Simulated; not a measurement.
# Calculated records

```
TiBr (model structure) sheet: optical absorption
1.0
     5.80157   -0.01044    0.00000
    -2.89718    1.67965    0.00000
     0.00000    0.00000   20.61000
Br Ti
2 2
Direct
  0.33285 0.99854 0.63599
  0.33274 0.99822 0.36401
  0.99948 0.99843 0.55069
  0.66611 0.99833 0.44931
# method: DFT, PBE, plane-wave PAW, default files, scalar-relativistic, independent-particle optical response without local fields (and 2 further levels or steps)
# program: unnamed code
# settings of one run: response mesh 36×36×1, line width 0.15 eV, carrier damping 0.05 eV, cutoff 420 eV, Fermi-Dirac occupations, smearing width 0.05 eV, geometry relaxed
# cost: 3 runs, 2.7 min in all on 4 threads of Intel Xeon 6975P-C (Granite Rapids), shared host (the runs of this entry)
# notes: This run has no spin polarisation, although Ti can carry a moment. Values taken over the cell’s volume include its vacuum. The program’s warnings: optics band completion and optics on partly filled bands. Bands touch or overlap by little at this level, so the carriers are few and their weight hangs on smearing, mesh and functional. The Fermi-Dirac width of 0.05 eV acts as an electron temperature of 580 K in the carriers’ term. The carriers’ damping of 0.05 eV is typed, not computed; it shapes the response at the lowest energies. The run has no spin polarisation; magnetic order or correlation, untested here, could change the spectrum.
# gap on the path: 0 eV
# strongest absorbance peak: 10.6 eV
# peak absorbance: 19.7 %
```

[Logs are printed without paths, hosts, clocks, repeated set-up lines and the standing remarks that a program may print on its own settings, such as how far it seeks lower states.]

[Hosts, paths, dates, database ids (printed as entryN), source tags and the programs' standing remarks are cut or masked in the printed files.]
